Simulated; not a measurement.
**TiSe2 (P-3m1): coupling and resistivity by level of theory**

Wanted: the spread of λ and resistivity of TiSe2 (P-3m1) over levels of theory. The first relaxation steps of the session are not shown, so no cell shown is the starting entry, unless a step says so.

Program: an electronic-structure code. Level of theory: DFT PBE, scalar-relativistic, plane waves, PAW, in the first sound run; inputs show where later runs differ. Results are calculated unless marked as measured.

Report form: the programs' logs are mostly left out.

## Step 1: The cell after earlier relaxation steps

The structure is trigonal, space group P-3m1 (No. 164). Conventional cell: a = 3.543 Å, b = 3.543 Å, c = 6.726 Å, α = 90.00°, β = 90.00°, γ = 120.00°. Ti has 6 Se at 2.56 Å nearest. Nearest to Se lie 3 Ti at 2.56 Å. Farther neighbours and most contacts between anions are not listed.

## Step 2: Relaxing tightly for phonons

Phonons are second derivatives about the minimum, so the remaining forces must be small: the thresholds are tightened. Earlier relaxation steps are not shown.

Contents of input.yaml:

```yaml
crystal:
  lattice:
    - [3.5427033391, 0.0, 0.0]
    - [-1.7713516695, 3.0680710897, 0.0]
    - [0.0, 0.0, 6.7262013188]
  atoms:
    - { symbol: Ti, position: [0.0, 0.0, 0.0] }
    - { symbol: Se, position: [0.3333333333, 0.6666666667, 0.2299058355] }
    - { symbol: Se, position: [0.6666666667, 0.3333333333, 0.7700941645] }
kpoints:
  mp_grid: { grid: [9, 9, 4] }
hamiltonian:
  xc: pbe
scf:
  occupations: { method: methfessel_paxton, width: 0.2 }
output:
  forces: true
  stress: true
  eigenvalues: true
relax:
  adjacent_minimum: "off"
  f_tol: 0.001
  max_steps: 60
  cell: { stress_tol: 0.01 }
```

Started as:

```
dft run input.yaml --threads 8 --pin off --max-ram 16384MiB --backend cpu --events-out ev --progress --plain --runs-dir out
```

Wall time 5 s (8 threads of Arm Neoverse V1, shared host); peak memory 0.51 GiB.

Relaxation path:

```csv
step,energy less that of the first step (eV),largest force component (eV/Å),pressure (GPa),volume (Å³)
1,0.0000,0.0030,0.00,73.11
2,0.0000,0.0047,0.01,73.19
3,0.0000,0.0006,0.00,73.17
4,0.0000,0.0002,0.00,73.28
5,0.0000,0.0001,0.00,73.37
6,0.0000,0.0001,0.00,73.37
```

The log counts 1 steps on a newly chosen plane-wave basis, not all of them marked here; energy and pressure can jump at such steps.

```csv
"conventional cell, symmetrised",before,after,change
a (Å),3.543,3.543,+0.0 %
b (Å),3.543,3.543,+0.0 %
c (Å),6.726,6.748,+0.3 %
volume (Å³/atom),24.37,24.46,+0.4 %
```

Final coordinates:

```xyz
3
Lattice="3.5432 0.0000 0.0000 -1.7716 3.0685 0.0000 0.0000 0.0000 6.7483" Properties=species:S:1:pos:R:3 pbc="T T T"
Ti    0.0000    0.0000    0.0000
Se    0.0000    2.0457    1.5460
Se    1.7716    1.0228    5.2023
```

This step gave:

- pressure: -2.50e-4 GPa
- volume per atom: 24.46 Å³
- metallic on mesh: yes
- gap on the k-mesh: 0 eV

The largest force is now 5.9e-5 eV/Å and the largest stress component 3.9e-4 GPa.

## Step 3: Tight relaxation (LDA, PAW)

The cell is relaxed at this level, with tight thresholds.

This step: DFT LDA, scalar-relativistic, plane waves, PAW.

input.yaml, as its differences from that of step 2:

```diff
@@ -12,3 +12,3 @@
 hamiltonian:
-  xc: pbe
+  xc: lda
 scf:
```

Total energies of two functionals don't compare.

Elapsed: 9.1 s, on 8 threads; peak memory 0.5 GiB.

The steps of the relaxation:

```csv
step,energy less that of the first step (eV),largest force component (eV/Å),pressure (GPa),volume (Å³)
1,0.0000,0.4578,-5.25,73.11
2,-0.1108,0.2549,1.74,63.33
3,-0.1579,0.0987,0.49,61.71
4,-0.1974,0.1072,0.45,59.67
5,-0.1920,0.0641,0.94,57.83
6,-0.1997,0.0253,-0.10,59.58
7,-0.1999,0.0102,-0.05,59.36
8,-0.1999,0.0003,0.00,59.35
9,-0.1981,0.0006,-0.01,59.35
10,-0.1981,0.0000,0.00,59.33
11,-0.1981,0.0001,0.00,59.33
```

The log counts 2 steps on a newly chosen plane-wave basis, not all of them marked here; energy and pressure can jump at such steps. Relaxation step 5 was tried and not accepted.

```csv
cell as run,before,after,change
a (Å),3.543,3.443,-2.8 %
b (Å),3.543,3.443,-2.8 %
c (Å),6.726,5.780,-14.1 %
volume (Å³/atom),24.37,19.78,-18.9 %
```

The atoms that moved most (Å, as changes of fractional coordinates times the final cell):

```csv
atom,dx,dy,dz,length
Se3,0.000,0.000,-0.205,0.205
Se2,0.000,0.000,0.205,0.205
```

The relaxed structure:

```xyz
3
Lattice="3.4426 0.0000 0.0000 -1.7213 2.9814 0.0000 0.0000 0.0000 5.7801" Properties=species:S:1:pos:R:3 pbc="T T T"
Ti    0.0000    0.0000    0.0000
Se    0.0000    1.9876    1.5337
Se    1.7213    0.9938    4.2464
```

Numbers from this step:

```
pressure        : -2.65e-4 GPa
volume per atom : 19.78 Å³
```

The largest force is now 5.6e-5 eV/Å and the largest stress component 8.0e-4 GPa, small enough for phonons.

## Step 4: Resistivity: LDA at its own relaxed cell

The functional sets the lattice constant, the bands and the force constants.

Contents of input.yaml:

```yaml
crystal:
  lattice:
    - [3.4426144042, 0.0, 0.0]
    - [-1.7213072021, 2.9813915295, 0.0]
    - [0.0, 0.0, 5.7801439271]
  atoms:
    - { symbol: Ti, position: [0.0, 0.0, 0.0] }
    - { symbol: Se, position: [0.3333333333, 0.6666666667, 0.2653450684] }
    - { symbol: Se, position: [0.6666666667, 0.3333333333, 0.7346549316] }
kpoints:
  mp_grid: { grid: [9, 9, 4] }
hamiltonian:
  xc: lda
scf:
  occupations: { method: methfessel_paxton, width: 0.2 }
output:
  eigenvalues: true
phonons:
  method: dfpt
  qmesh: [3, 3, 1]
  temperatures: { t_max: 1000, t_step: 50 }
  qpath:
    path:
      - [[0.0, 0.0, 0.0], [0.5, 0.0, 0.0], [0.33333333, 0.33333333, 0.0], [0.0, 0.0, 0.0], [0.0, 0.0, 0.5], [0.5, 0.0, 0.5], [0.33333333, 0.33333333, 0.5], [0.0, 0.0, 0.5]]
      - [[0.5, 0.0, 0.5], [0.5, 0.0, 0.0]]
      - [[0.33333333, 0.33333333, 0.5], [0.33333333, 0.33333333, 0.0]]
    npoints: 10
  electrical_resistivity:
    mesh: [12, 12, 8]
    temperatures: [20.0, 50.0, 80.0, 100.0, 150.0, 200.0, 273.0, 300.0, 400.0, 500.0, 600.0, 800.0]
  superconductivity: { mesh: [12, 12, 8], eliashberg_equations: false }
```

It took 77 s on 8 threads; peak memory 1.1 GiB.

This step gave:

| Item | Value |
| --- | --- |
| zero point energy | 0.09718 eV/cell |
| share of imaginary modes in the plain interpolation between solved wavevectors | 0 |
| highest frequency, solved or plainly interpolated | 331.7 cm⁻¹ |
| Debye temperature (second moment) | 346 K |
| resistivity at 300 K | 60.46 μΩ cm, mean of the axes |
| coupling constant λ | 0.3831 |
| density of states at the Fermi level | 0.5079 states/eV a spin and cell |
| log mean phonon energy ħω_log | 18.34 meV |
| transport coupling constant λ_tr | 0.5375, 0.5375, 0.3597 (xx, yy, zz) |
| Drude plasma energy | 3.044, 3.044, 2.495 eV (xx, yy, zz) |
| resistivity times mean free path | 27.73, 27.73, 36.78 × 10⁻¹⁶ Ω m² (xx, yy, zz) |
| second-moment phonon energy ħω₂ | 20.78 meV |

Solved on the 3×3×1 mesh alone; all other wavevectors are interpolated, and an axis with one point has no dispersion of its own. Phonon branches along the path, in cm⁻¹:

```csv
point,branch 1,branch 2,branch 3,branch 4,branch 5,branch 6,branch 7,branch 8,branch 9
Γ,0,0,0,144,144,195,195,205,325
halfway,68,74,114,135,168,168,188,256,295
M,114,120,143,152,154,177,204,236,323
halfway,118,130,147,157,164,191,222,235,313
K,120,139,139,169,169,192,233,281,281
halfway,73,83,130,149,165,180,185,267,282
Γ,0,0,0,144,144,195,195,205,325
halfway,48,48,68,128,128,187,200,200,328
A,91,91,94,94,114,156,204,204,332
halfway,84,120,123,124,147,160,172,257,301
L,117,136,143,155,155,166,184,247,323
halfway,126,139,151,155,156,179,218,245,312
H,135,135,146,162,172,172,241,281,281
halfway,104,118,126,136,148,162,187,266,288
A,91,91,94,94,114,156,204,204,332
jump to L,117,136,143,155,155,166,184,247,323
halfway,115,130,139,151,154,180,190,243,323
M,114,120,143,152,154,177,204,236,323
jump to H,135,135,146,162,172,172,241,281,281
halfway,130,137,137,171,171,180,237,281,281
K,120,139,139,169,169,192,233,281,281
```

The Eliashberg function α²F has structure finer than the step of the table below, so its rows give means over 1 meV, whole bins alone (the curve runs from 0.161 to 41.0 meV). Peaks (meV: height): α²F 14.3: 0.337, 17.5: 0.515, 19.1: 0.374, 23.3: 0.227, 30.7: 0.226, 37.1: 0.107; α²F tr 14.3: 0.409, 17.5: 0.646, 19.1: 0.481, 23.3: 0.291, 30.7: 0.359, 39.7: 0.164.

Table of Eliashberg function α²F by phonon energy; means over each step:

```csv
phonon energy (meV),α²F,α²F tr
1,2.7e-6,2.7e-6
2,2.1e-4,1.5e-4
3,0.00130,9.3e-4
4,0.00313,0.00250
5,0.00555,0.00504
6,0.00743,0.00808
7,0.00878,0.0105
8,0.0104,0.0126
9,0.0128,0.0152
10,0.0176,0.0200
11,0.0278,0.0296
12,0.0445,0.0499
13,0.0835,0.102
14,0.224,0.274
15,0.184,0.219
16,0.170,0.198
17,0.413,0.516
18,0.306,0.383
19,0.313,0.405
20,0.249,0.287
21,0.0975,0.105
22,0.148,0.176
23,0.204,0.256
24,0.109,0.115
25,0.0418,0.0390
26,0.0604,0.0492
27,0.0822,0.0836
28,0.0743,0.117
29,0.0772,0.153
30,0.152,0.242
31,0.162,0.245
32,0.0882,0.120
33,0.0257,0.0347
34,1.5e-4,1.2e-4
35,0.00304,0.00451
36,0.0462,0.0654
37,0.0957,0.143
38,0.0793,0.118
39,0.0832,0.136
40,0.0474,0.0897
```

Resistivity, by row:

```csv
T (K),ρ_xx (μΩ cm),ρ_yy,ρ_zz,"ρ by Ziman's lowest order, mean","ρ by relaxation times, mean",within 2 % of the coarser mesh
20,0.04786,0.04786,0.0608,0.09413,0.06676,no
50,2.151,2.151,1.886,3.13,2.021,no
80,8.214,8.214,7.331,9.932,7.415,no
100,13.24,13.24,12.2,15.19,11.96,no
150,26.11,26.11,25.49,28.6,23.84,no
200,38.2,38.2,38.31,41.48,35.11,no
273,54.4,54.4,55.44,59.17,50.22,no
300,60.01,60.01,61.36,65.42,55.46,no
400,79.3,79.3,81.84,87.42,73.52,no
500,96.43,96.43,100.5,107.9,89.74,no
600,111.7,111.7,117.7,127,104.4,no
800,137.4,137.4,148.9,161.8,130,no
```

Some points of the scattering mesh along the symmetry lines, up to three branches each (those of largest λ), at most 39 rows; the frequencies are those of the scattering step, which can differ from the solved and plainly interpolated ones; single rows converge slowly. Mode couplings:

```csv
q1,q2,q3,branch,ħω (meV),λ_q,half width (meV)
0.3333,0.3333,0,2,17.22,0.0267,0.0126
0.3333,0.3333,0,3,17.22,0.0267,0.0126
0.3333,0.3333,0,6,23.82,0.0225,0.0204
0,0,0.375,6,20.95,0.0648,0.0454
0,0,0.375,7,25.16,0.146,0.148
0,0,0.375,8,25.16,0.146,0.148
0.4167,0.1667,0.5,2,17.22,0.0543,0.0257
0.4167,0.1667,0.5,4,19.22,0.0512,0.0302
0.4167,0.1667,0.5,8,30.35,0.0454,0.0667
0.5,0,0.375,1,14.44,0.229,0.0763
0.5,0,0.375,2,17.03,1.01,0.469
0.5,0,0.375,8,30.51,0.0798,0.118
0.3333,0.3333,0,2,17.22,0.0267,0.0126
0.3333,0.3333,0,3,17.22,0.0267,0.0126
0.3333,0.3333,0,6,23.82,0.0225,0.0204
```

The Eliashberg function α²F has structure finer than the step of the table below, so its rows give means over 1 meV, whole bins alone (the curve runs from 0.161 to 41.0 meV). Peaks (meV: height): α²F 14.3: 0.337, 17.5: 0.515, 19.1: 0.374, 23.3: 0.227, 30.7: 0.226, 37.1: 0.107; Ti 17.5: 0.289, 18.8: 0.0735, 23.3: 0.062, 30.7: 0.135, 37.1: 0.0829; Se 14.3: 0.299, 17.5: 0.226, 19.1: 0.307, 23.0: 0.166, 30.7: 0.0903.

The Eliashberg function α²F by phonon energy; means over each step:

```csv
phonon energy (meV),α²F,Ti,Se
1,2.7e-6,0,2.7e-6
2,2.1e-4,3.0e-5,1.8e-4
3,0.00130,3.1e-4,0.00101
4,0.00313,7.4e-4,0.00239
5,0.00555,0.00131,0.00418
6,0.00743,0.00181,0.00562
7,0.00878,0.00217,0.00663
8,0.0104,0.00260,0.00777
9,0.0128,0.00329,0.00949
10,0.0176,0.00476,0.0129
11,0.0278,0.00784,0.0199
12,0.0445,0.0117,0.0328
13,0.0835,0.0171,0.0664
14,0.224,0.0305,0.194
15,0.184,0.0275,0.156
16,0.170,0.0567,0.114
17,0.413,0.222,0.191
18,0.306,0.139,0.167
19,0.313,0.0610,0.252
20,0.249,0.0526,0.197
21,0.0975,0.0196,0.0779
22,0.148,0.0410,0.107
23,0.204,0.0556,0.148
24,0.109,0.0438,0.0653
25,0.0418,0.0169,0.0249
26,0.0604,0.0317,0.0288
27,0.0822,0.0463,0.0360
28,0.0743,0.0435,0.0308
29,0.0772,0.0477,0.0295
30,0.152,0.0945,0.0572
31,0.162,0.101,0.0608
32,0.0882,0.0599,0.0282
33,0.0257,0.0182,0.00750
34,1.5e-4,1.1e-4,2.4e-5
35,0.00304,0.00231,7.4e-4
36,0.0462,0.0356,0.0105
37,0.0957,0.0745,0.0212
38,0.0793,0.0637,0.0155
39,0.0832,0.0690,0.0142
40,0.0474,0.0385,0.00885
```

λ by element:

```csv
share in the modes' patterns,λ
Ti,0.1396
Se,0.2436
```

λ by pair of elements:

```csv
motions of the sites of,λ
Ti-Ti,0.3571
Ti-Se,-0.2603
Se-Se,0.2864
```

Largest shares of lambda; single rows converge slowly. Strongest modes:

```csv
q1,q2,q3,star,branch,ħω (meV),λ_q,half width (meV)
0,0.4167,-0.25,6,3,16.7,1.078,0.4796
0,-0.5,0.375,6,2,17.03,1.013,0.4689
0,0.4167,-0.375,6,3,17.31,0.9718,0.4645
0,0.4167,-0.125,6,3,16.21,0.9439,0.3956
0,0.4167,0.125,6,1,13.95,0.8346,0.2593
0,0.4167,0.25,6,1,13.61,0.8161,0.241
0,-0.5,0.125,6,1,14.18,0.7952,0.2552
0,-0.5,0.25,6,3,17.28,0.6956,0.3315
```

300 K. The cumulative share of the conductivity by mean free path:

```csv
mean free path (nm),along x,along z
1.12,0.00203,0.00288
1.26,0.00245,0.00852
1.41,0.00290,0.0158
1.58,0.00491,0.0168
1.78,0.00754,0.0201
2.00,0.0149,0.0437
2.24,0.0226,0.0609
2.51,0.0392,0.0737
2.82,0.0594,0.0825
3.16,0.0888,0.0999
3.55,0.152,0.117
3.98,0.284,0.155
4.47,0.466,0.198
5.01,0.566,0.223
5.62,0.636,0.255
6.31,0.693,0.287
7.08,0.758,0.374
7.94,0.817,0.415
8.91,0.872,0.524
10,0.915,0.664
11.2,0.957,0.807
12.6,0.992,0.909
14.1,0.998,0.937
```

Resistivity by mesh:

```csv
mesh,T (K),mean rho (μΩ cm)
12x12x8,20,0.05217
12x12x8,300,60.46
12x12x8,800,141.2
6x6x4,20,0.04134
6x6x4,300,81.31
6x6x4,800,195.8
```

Harmonic mean-square displacement, third of the trace. U eq, by row:

```csv
T (K),Ti1 U_eq (Å²),Se2 U_eq (Å²),Se3 U_eq (Å²)
0,0.00202,0.00156,0.00156
100,0.00295,0.00246,0.00246
300,0.00693,0.00612,0.00612
600,0.01345,0.01199,0.01199
```

No LO-TO term; unit eigenvectors of the mass-weighted matrix. Modes at Γ, with each element's share of the kinetic energy:

```csv
mode,frequency (cm⁻¹),symmetry,Ti %,Se %
1,0.0,unnamed,23,77
2,0.0,unnamed,23,77
3,0.0,unnamed,23,77
4,143.8,Eg,0,100
5,143.8,Eg,0,100
6,195.2,Eu,77,23
7,195.2,Eu,77,23
8,205.4,A1g,0,100
9,324.6,A2u,77,23
```

Displacements in mode 4 (143.8 cm⁻¹), the largest set to 1:
```
Ti1  0.00  0.00  0.00
Se2 -1.00  0.59  0.00
Se3  1.00 -0.59  0.00
```

Displacements in mode 9 (324.6 cm⁻¹), the largest set to 1:
```
Ti1  0.00  0.00  1.00
Se2  0.00  0.00 -0.30
Se3  0.00  0.00 -0.30
```

By its own test the run is not converged in the mesh. λ = 0.383 and 60.5 μΩ cm at 300 K. The run's own test puts 54 % between its two finest meshes on the component of the resistivity at 300 K that moves most, so it is not converged. By the run's own test λ moves by 25 % between its two finest scattering meshes.

## Step 5: Relaxing tightly for phonons (PBEsol, PAW)

This step: DFT PBEsol, scalar-relativistic, plane waves, PAW.

Contents of input.yaml:

```yaml
crystal:
  lattice:
    - [3.5427033391, 0.0, 0.0]
    - [-1.7713516695, 3.0680710897, 0.0]
    - [0.0, 0.0, 6.7262013188]
  atoms:
    - { symbol: Ti, position: [0.0, 0.0, 0.0] }
    - { symbol: Se, position: [0.3333333333, 0.6666666667, 0.2299058355] }
    - { symbol: Se, position: [0.6666666667, 0.3333333333, 0.7700941645] }
kpoints:
  mp_grid: { grid: [9, 9, 4] }
hamiltonian:
  xc: pbesol
scf:
  occupations: { method: methfessel_paxton, width: 0.2 }
output:
  forces: true
  stress: true
  eigenvalues: true
relax:
  adjacent_minimum: "off"
  f_tol: 0.001
  max_steps: 60
  cell: { stress_tol: 0.01 }
```

It took 8.7 s on 8 threads; peak memory 0.51 GiB.

The steps of the relaxation:

```csv
step,energy less that of the first step (eV),largest force component (eV/Å),pressure (GPa),volume (Å³)
1,0.0000,0.2510,-3.08,73.11
2,-0.0379,0.0917,0.81,66.85
3,-0.0521,0.0458,0.10,66.37
4,-0.0751,0.0468,-0.01,63.60
5,-0.0774,0.0268,0.68,60.65
6,-0.0820,0.0100,-0.16,62.43
7,-0.0830,0.0183,0.02,62.01
8,-0.0830,0.0014,0.00,61.93
9,-0.0830,0.0000,0.00,61.92
10,-0.0820,0.0002,0.00,61.92
```

The log counts 1 steps on a newly chosen plane-wave basis, not all of them marked here; energy and pressure can jump at such steps.

```csv
cell as run,before,after,change
a (Å),3.543,3.478,-1.8 %
b (Å),3.543,3.478,-1.8 %
c (Å),6.726,5.909,-12.1 %
volume (Å³/atom),24.37,20.64,-15.3 %
```

The atoms that moved most (Å, as changes of fractional coordinates times the final cell):

```csv
atom,dx,dy,dz,length
Se2,0.000,0.000,0.184,0.184
Se3,0.000,0.000,-0.184,0.184
```

Final coordinates:

```xyz
3
Lattice="3.4784 0.0000 0.0000 -1.7392 3.0123 0.0000 0.0000 0.0000 5.9093" Properties=species:S:1:pos:R:3 pbc="T T T"
Ti    0.0000    0.0000    0.0000
Se    0.0000    2.0082    1.5422
Se    1.7392    1.0041    4.3671
```

This step gave:

```
pressure        : 9.87e-4 GPa
volume per atom : 20.64 Å³
```

The largest force is now 2.1e-4 eV/Å and the largest stress component 0.0034 GPa, small enough for phonons.

## Step 6: Resistivity: PBEsol at its own relaxed cell

Contents of input.yaml:

```yaml
crystal:
  lattice:
    - [3.4783619118, 0.0, 0.0]
    - [-1.7391809559, 3.0123497792, 0.0]
    - [0.0, 0.0, 5.9093268182]
  atoms:
    - { symbol: Ti, position: [0.0, 0.0, 0.0] }
    - { symbol: Se, position: [0.3333333333, 0.6666666667, 0.2609807381] }
    - { symbol: Se, position: [0.6666666667, 0.3333333333, 0.7390192619] }
kpoints:
  mp_grid: { grid: [9, 9, 4] }
hamiltonian:
  xc: pbesol
scf:
  occupations: { method: methfessel_paxton, width: 0.2 }
output:
  eigenvalues: true
phonons:
  method: dfpt
  qmesh: [3, 3, 1]
  temperatures: { t_max: 1000, t_step: 50 }
  qpath:
    path:
      - [[0.0, 0.0, 0.0], [0.5, 0.0, 0.0], [0.33333333, 0.33333333, 0.0], [0.0, 0.0, 0.0], [0.0, 0.0, 0.5], [0.5, 0.0, 0.5], [0.33333333, 0.33333333, 0.5], [0.0, 0.0, 0.5]]
      - [[0.5, 0.0, 0.5], [0.5, 0.0, 0.0]]
      - [[0.33333333, 0.33333333, 0.5], [0.33333333, 0.33333333, 0.0]]
    npoints: 10
  electrical_resistivity:
    mesh: [12, 12, 8]
    temperatures: [20.0, 50.0, 80.0, 100.0, 150.0, 200.0, 273.0, 300.0, 400.0, 500.0, 600.0, 800.0]
  superconductivity: { mesh: [12, 12, 8], eliashberg_equations: false }
```

Wall time 81 s (8 threads); peak memory 1.1 GiB.

Numbers from this step:

| Quantity | Value |
| --- | --- |
| zero point energy | 0.09390 eV/cell |
| highest frequency, solved or plainly interpolated | 324.3 cm⁻¹ |
| Debye temperature (second moment) | 335 K |
| resistivity at 300 K | 78.3 μΩ cm, mean of the axes |
| coupling constant λ | 0.3949 |
| density of states at the Fermi level | 0.4709 states/eV a spin and cell |
| log mean phonon energy ħω_log | 17.19 meV |
| transport coupling constant λ_tr | 0.5648, 0.5648, 0.3407 (xx, yy, zz) |
| Drude plasma energy | 2.846, 2.846, 2.044 eV (xx, yy, zz) |
| resistivity times mean free path | 30.84, 30.84, 48.97 × 10⁻¹⁶ Ω m² (xx, yy, zz) |
| second-moment phonon energy ħω₂ | 19.5 meV |

The Eliashberg function α²F has structure finer than the step of the table below, so its rows give means over 2 meV, whole bins alone (the curve runs from 0.157 to 40.1 meV). Peaks (meV: height): α²F 13.7: 0.377, 16.2: 0.514, 18.4: 0.355, 22.5: 0.301, 29.4: 0.219, 38.8: 0.0907; α²F tr 13.7: 0.462, 16.2: 0.650, 18.4: 0.463, 22.5: 0.380, 29.4: 0.364, 38.8: 0.145.

The Eliashberg function α²F by phonon energy; means over each step:

```csv
phonon energy (meV),α²F,α²F tr
2,3.7e-4,2.8e-4
4,0.00336,0.00299
6,0.00709,0.00822
8,0.0104,0.0124
10,0.0235,0.0239
12,0.0753,0.0890
14,0.248,0.302
16,0.370,0.460
18,0.247,0.307
20,0.145,0.157
22,0.172,0.204
24,0.0422,0.0392
26,0.0702,0.0801
28,0.0900,0.164
30,0.131,0.202
32,0.0269,0.0341
34,0.00549,0.00682
36,0.0665,0.0889
38,0.0706,0.107
```

By its own test the run is not converged in the mesh. λ = 0.395 and 78.3 μΩ cm at 300 K, against 0.383 and 60.5 in the run with LDA at its own relaxed cell (+3.1 % and +29.5 %). The run's own test puts 63 % between its two finest meshes on the component of the resistivity at 300 K that moves most, more than that change; on the next coarser mesh the mean ρ changes by +41.3 % between the two runs, against +29.5 % on the finest. By the run's own test λ moves by 19 % between its two finest scattering meshes.

(Continued in part 2 of 2.)

[Logs are printed without paths, hosts, clocks, repeated set-up lines and the standing remarks that a program may print on its own settings, such as how far it seeks lower states.]

[Hosts, paths, dates, database ids (printed as entryN), source tags and the programs' standing remarks are cut or masked in the printed files.]
